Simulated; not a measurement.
# As_Si (−1) in a 126-atom cell of Si3N4 (P6_3/m), part 2 of 2

Aim: the structure, spin and electronic states of As_Si in Si3N4 (P6_3/m) with charge −1. The model is a cell of 126 host atoms with 1 Si taken out and 1 As put in.

Plane-wave PAW DFT, PBEsol; relaxation and single points of a defect supercell at fixed charge in a uniform background.

So far. Step 2 (Relaxing the atoms, PBEsol): Among the bonds that opened: N113–As44 1.74 to 2.41 Å.

### 3. Single point on the relaxed structure

Level of this step: plane-wave PAW DFT, PBEsol; single point of a charged defect supercell on the structure relaxed with PBEsol; PAW set soft_1.

The relaxed structure is kept and the sampling changed to a 2×2×2 shifted mesh. This run also reports how far each state near the gap is spread.

The sampling is now a 2×2×2 shifted mesh.

qm1.point/input.yaml

```yaml
crystal:
  checkpoint: "../qm1.relax.run"
  host: checkpoint
total_charge: -1
basis:
  ecutwfc: 420
  xc_grid: 2
hamiltonian:
  xc: pbesol
  pseudopotentials: { kind: paw, paw: { folder: soft_1 }, xc_functional: pbe }
kpoints:
  mp_grid: { grid: [2, 2, 2], shift: [0.5, 0.5, 0.5] }
scf:
  occupations: { method: fermi_dirac, width: 0.01 }
  max_iter: 80
output:
  forces: true
  eigenvalues: true
  charged_corrections:
    epsilon: [4.29, 4.29, 4.37]
    static_epsilon: [8.29, 8.29, 8.25]
    defect_position: [0.352834, 0.473222, 0.583333]
  eigenstates: { localisation: true }
  populations: true
  band_densities: [{ bands: [v1, v1] }, { bands: [c1, c1] }]
  write_density: true
  write_potential: true
  volumetric_format: npy
checkpoint:
  read: "../qm1.relax.run"
  write: "../qm1.point.run"
  compress: false
  write_wavefunctions: false
  write_every: 100000
```

On the command line:

```bash
$ dft run input.yaml --threads 4 --pin off --max-ram 15073MiB --backend cpu --events-out ev --progress --plain --runs-dir out
```

Numbers of over 12 decimals in the logs are rounded to 6 here.

Output:

```text
[...]
crystal.checkpoint: the structure is that of <dir>, a `relax` run, at its step 23: its result, under pbesol at a charge of -1 e; 126 atoms read, 0 with a starting moment; crystal.structure_sha256 for this input is
[...]
Crystal: 126 atoms, lattice volume = 1318.628 Å³
Basis set: ecut = 420 eV, 25805 PW (Γ), exchange–correlation on 180×180×120 points (8 copies of the dense FFT grid, shifted against one another)
Bands: 420, of which v1, the nominal top of the filled ones, is band 294 counted from 1 (293 counted from 0)
Symmetry: 1 space group operations
[...]
k-points: 4 of 8 (time reversal used)
[...]
SCF iter   4: F=-65139.443906 eV  HF=-65139.443906 eV  |F-HF|=1.65e-8  |Δ(HF+E_count)|=   1.64e-8  Δρ=1.30e-6  dr2=2.96e-8  ethr=1.70e-11  ⟨swp⟩=15.8  Hψ=11608  notcnv=0
SCF 1 converged in 4 iterations: F = -65139.443906 eV  dr2 = 2.96e-8
[...]
SCF converged after 4 iterations
Free energy (F): -65139.443906 eV
[...]
Internal energy: -65139.443906 eV  (E = F + TS)
E sigma→0 (E₀):  -65139.443906 eV
Fermi energy:    10.905360 eV
[...]
--- Forces (eV/Å), atoms counted from 1 ---
  atom   1  Si     0.00656415     0.00432350     0.00244328
  atom   2  Si    -0.00681600     0.00931255    -0.00130594
  [... 41 atoms left out ...]
  atom  44  As    -0.01003369     0.00029067    -0.00735424
  [... 2 atoms left out ...]
  atom  47  Si    -0.00360946    -0.00326543    -0.00176697
  [... 4 atoms left out ...]
  atom  52  Si    -0.00378622    -0.00474776    -0.00088020
  [... 3 atoms left out ...]
  atom  56  Si    -0.00231032     0.00614698    -0.00350381
  [... 5 atoms left out ...]
  atom  62  N     -0.00036827     0.01201670     0.00549903
  [... 4 atoms left out ...]
  atom  67  N      0.00046967    -0.00612180    -0.01254636
  [... 3 atoms left out ...]
  atom  71  N     -0.00082117    -0.00675231     0.00154492
  [... 14 atoms left out ...]
  atom  86  Si    -0.01305915     0.01230085     0.00084661
  [... 26 atoms left out ...]
  atom 113  N      0.01411493    -0.00255618    -0.00674071
  [... 13 atoms left out ...]
  max |Σ_I F_I| component: 6.30e-5 eV/Å
[...]
F Makov-Payne    = n/a  (the rows are of the electrons' constant alone; dft place-levels tells what screens the charge)
[...]
--- Band table (eV) ---
[...]
[... further k-points left out ...]
--- Löwdin populations: 126 sites ---
  site symbol       q [e]
     0     Si      2.6465
     1     Si      2.6553
  [... 41 atoms left out ...]
    43     As     14.0334
  [... 2 atoms left out ...]
    46     Si      2.6570
  [... 4 atoms left out ...]
    51     Si      2.6608
  [... 3 atoms left out ...]
    55     Si      2.6615
  [... 5 atoms left out ...]
    61      N      5.8602
  [... 4 atoms left out ...]
    66      N      5.8810
  [... 3 atoms left out ...]
    70      N      5.8488
  [... 14 atoms left out ...]
    85     Si      2.7057
  [... 26 atoms left out ...]
   112      N      5.9370
  [... 13 atoms left out ...]
  spilling = 0.013916 (of n_electrons = 588.000000)
--- Band densities, each state counted as filled ---
  window                                       electrons  max residual (eV)  cut levels
  bands: [v1, v1]                               2.000000             1.9e-9           0
  bands: [c1, c1]                               2.000000             1.3e-4           0
```

It took 3.9 min on 4 threads of Arm Neoverse V1, shared host; peak memory 9 GiB.

In the SCF lines HF is the Harris–Foulkes energy and dr2 the Hartree energy of the density residual, in eV; the loop may stop once dr2 is under the threshold and the program's other checks hold. Hψ counts applications of the Hamiltonian.

Under PBEsol at a 2×2×2 shifted mesh the largest force component on this structure is 0.02 eV/Å.

From eigenstates.tsv, first k-point; energies on the run's zero. The participation number counts the atoms that a state is spread over, of 126; bands count from 0.

| spin | band | energy (eV) | occupation | participation | largest share on | share |
| --- | --- | --- | --- | --- | --- | --- |
| both | 288 | 7.763 | 2.00 | 60.3 | N113 | 0.06 |
| both | 289 | 7.798 | 2.00 | 34.4 | N22 | 0.07 |
| both | 290 | 7.893 | 2.00 | 29.7 | N62 | 0.10 |
| both | 291 | 7.957 | 2.00 | 38.7 | N62 | 0.08 |
| both | 292 | 8.078 | 2.00 | 21.3 | N125 | 0.13 |
| both | 293 | 9.546 | 2.00 | 5.7 | N113 | 0.34 |
| both | 294 | 12.264 | 0.00 | 11.3 | As44 | 0.24 |
| both | 295 | 12.563 | 0.00 | 26.9 | As44 | 0.16 |
| both | 296 | 12.738 | 0.00 | 106.9 | As44 | 0.02 |
| both | 297 | 12.774 | 0.00 | 80.7 | As44 | 0.06 |
| both | 298 | 12.844 | 0.00 | 91.0 | Si58 | 0.03 |

Under PBEsol at the first k-point of a 2×2×2 shifted mesh, the highest filled state is spread over 6 of 126 atoms, and the lowest empty one, 2.72 eV above it, is spread over 11 of 126 atoms.

Valence electrons by atom (Löwdin), nearest atoms first, with the excess over far atoms of the same element, which can also hold differences between inequivalent host sites (the log counts sites from 0):

| atom | distance from the centre (Å) | electrons | excess |
| --- | --- | --- | --- |
| As44 | 0.17 | 14.033 | - |
| N71 | 1.78 | 5.849 | -0.060 |
| N62 | 1.78 | 5.860 | -0.048 |
| N67 | 1.95 | 5.881 | -0.027 |
| N113 | 2.48 | 5.937 | 0.029 |
| Si2 | 2.89 | 2.655 | 0.006 |
| Si86 | 2.95 | 2.706 | 0.056 |
| Si56 | 2.99 | 2.661 | 0.012 |

Smooth density of the highest filled band in the ab plane at fractional z = 0.583, through the centre, with atoms of Si and As and N within 0.45 Å of it.

Ten even steps from '0' (-0.02 Å⁻³) to '9' (0.29 Å⁻³), each cell a mean:
```
0000000000000000000000000000000000000
0000000000000000000000000000000000000
0000000000000000000000000000000000000
0000000000000000000000000000000000000
0000000000000000000000000000000000000
0000000000000000000000000000000000000
0000000000000000000000000000000000000
0000000000000000000000000000000000000
0000000000000000000000000000000000000
0000000000000111100000000000000000000
0000000000002343100000000000000000000
0000000111013233100000000000000000000
0000000494010021000000000000000000000
0000123461011100000000000000000000000
0001121000001110000000000000000000000
0000000000024200000000000000000000000
0000000000011000000000000000000000000
0000000000011000000000000000000000000
0000000000000000000000000000000000000
0000000000000000000000000000000000000
0000000000000000000000000000000000000
0000000000000000000000000000000000000
0000000000000000000000000000000000000
0000000000000000000000000000000000000
```
Columns run along a (13.2 Å), rows up along b (13.2 Å). Atoms in or near the plane, at fractional coordinates: Si at (0.02, 0.81), As at (0.35, 0.48), Si at (0.68, 0.14), Si at (0.19, 0.21), Si at (0.53, 0.88), Si at (0.86, 0.55), Si at (0.12, 0.65), Si at (0.45, 0.31), Si at (0.79, 0.98), N at (0.00, 0.67), N at (0.33, 0.33), N at (0.67, 0.00), N at (0.19, 0.44), N at (0.55, 0.12) and more.

Smooth density of the lowest empty band in the ab plane at fractional z = 0.583, through the centre, with atoms of Si and As and N within 0.45 Å of it.

Ten even steps from '0' (0.00 Å⁻³) to '9' (0.12 Å⁻³), each cell a mean:
```
0000000000000000000000000000000000000
0000000000000000000000000000000000000
0000000000000000000000000000000000000
0000000000000000000000000000000000000
0000000000000000000000000000000000000
0000000000000000000000000000000000000
0000000000000000000100000000000000000
0000000000000000000000000000000000000
0000000000000000000000000000000000000
0000000000000233321000000000000000000
0000000000013799631000000000000000000
0000000000024369520000000000000000000
0000000000011034200000000000000000000
0000001200000111000000000000000000000
0000001000000000000000000000000000000
0000000000000000000000000000000000000
0000000000000000000000000000000000000
0000000000000000000000000000000000000
0000000000000000000000000000000000000
0000000000000000000000000000000000000
0000000000000000000000000000000000000
0000000000000000000000000000000000000
0000000000000000000000000000000000000
0000000000000000000000000000000000000
```
Columns run along a (13.2 Å), rows up along b (13.2 Å). Atoms in or near the plane, at fractional coordinates: Si at (0.02, 0.81), As at (0.35, 0.48), Si at (0.68, 0.14), Si at (0.19, 0.21), Si at (0.53, 0.88), Si at (0.86, 0.55), Si at (0.12, 0.65), Si at (0.45, 0.31), Si at (0.79, 0.98), N at (0.00, 0.67), N at (0.33, 0.33), N at (0.67, 0.00), N at (0.19, 0.44), N at (0.55, 0.12) and more.

Valence density in the ab plane at fractional z = 0.583, through the centre, with atoms of Si and As and N within 0.45 Å of it. It is the smooth field of the valence electrons, not physical close to the nuclei.

Values in e/Å³, 13 rows by 16 columns, each cell a mean:
```
 0  0  0  0  0  0  0  0  0  1  2  1  0  0  0  0
 0  0  0  0  0  0  0  0  0  0  0  0  0  0  1  0
 0  0  0  2  2  0  0  0  1  1  0  0  0  1  3  1
 2  0  1  1  1  0  0  1  2  1  0  0  0  1  1  1
 2  0  0  0  0  0  0  0  0  0  0  0  0  0  0  2
 0  0  0  0  0  0  0  0  0  0  0  0  0  0  0  0
 0  0  1  2  1 14  4  0  1  2  1  0  0  1  1  0
 0  0  2  2  1  3  1  0  2  2  0  0  0  2  2  0
 0  0  0  0  1  3  1  0  0  0  0  0  0  1  0  0
 0  0  0  0  1  1  0  0  0  0  0  0  0  0  0  0
 0  0  0  0  0  0  0  0  1  1  0  0  0  0  1  1
 0  0  1  3  1  0  0  0  3  2  0  0  0  1  3  1
 0  0  1  1  0  0  0  0  0  0  2  2  0  1  0  0
```
Columns run along a (13.2 Å), rows up along b (13.2 Å). Atoms in or near the plane, at fractional coordinates: Si at (0.02, 0.81), As at (0.35, 0.48), Si at (0.68, 0.14), Si at (0.19, 0.21), Si at (0.53, 0.88), Si at (0.86, 0.55), Si at (0.12, 0.65), Si at (0.45, 0.31), Si at (0.79, 0.98), N at (0.00, 0.67), N at (0.33, 0.33), N at (0.67, 0.00), N at (0.19, 0.44), N at (0.55, 0.12) and more.

From the caveats of place-levels on the PBEsol run of this state at a 2×2×2 shifted mesh, each cut to its opening words:

- charge −1: the far atoms show a dipole or second moment of the defect's charge, for which the correction takes or leaves out 0.054 eV: further moments aren't read, and [...]

### 4. Outcome

```json
{
  "charge": "−1",
  "total moment": "none, the run has no spin polarisation",
  "energy gained in the first finished relaxation of this state as set up": "7.77 eV, from the randomly displaced start",
  "largest displacement from the ideal sites": "0.91 Å",
  "neighbours of As44": "N 1.87, N 1.88, N 1.90, N 2.41, Si 2.84, Si 2.93 Å",
  "correction by place-levels, image charge and alignment (PBEsol)": "0.09 eV",
  "move of As44 off its site": "0.18 Å",
  "highest filled state at the first k-point": "spread over 6 of 126 atoms",
  "lowest empty state at the first k-point": "2.72 eV above it, spread over 11 of 126 atoms"
}
```

At charge −1 the cell relaxes by 7.77 eV from its start (a figure that depends in part on that start) in its first finished relaxation; after the last one (PBEsol) atoms stand up to 0.91 Å from the ideal sites; at the first k-point the highest filled state is spread over 6 of 126 atoms and the lowest empty one lies 2.72 eV above it. place-levels (PBEsol) holds charge −1 at 0 μB, and puts (0/−1) at 2.35 eV (no change of the lowest state) above the valence top, with a gap of 4.19 eV. The energy fell by 7.773 eV from the randomly displaced start; against the sites as typed, N113 ends farthest off, by 0.91 Å, once the mean shift is taken out. Against a neutral run at the same places, place-levels reads the difference in charge as narrow (1.49 Å where it is widest against the cell, wide from 1.51 Å); the carrier so read can be that of either run. What this leaves open: the images are only 8.7 Å apart; PBEsol makes the gap too small and tends to spread out bound carriers.

[Logs are printed without paths, hosts, clocks, repeated set-up lines and the standing remarks that a program may print on its own settings, such as how far it seeks lower states.]

[Hosts, paths, dates, database ids (printed as entryN), source tags and the programs' standing remarks are cut or masked in the printed files.]

[A defect's name tells the site on which it was built; relaxed atoms can leave that site.]

[For some hosts the program warned that the k-mesh of the response run may be too coarse for force constants and the static dielectric constant; such warnings are not shown here.]
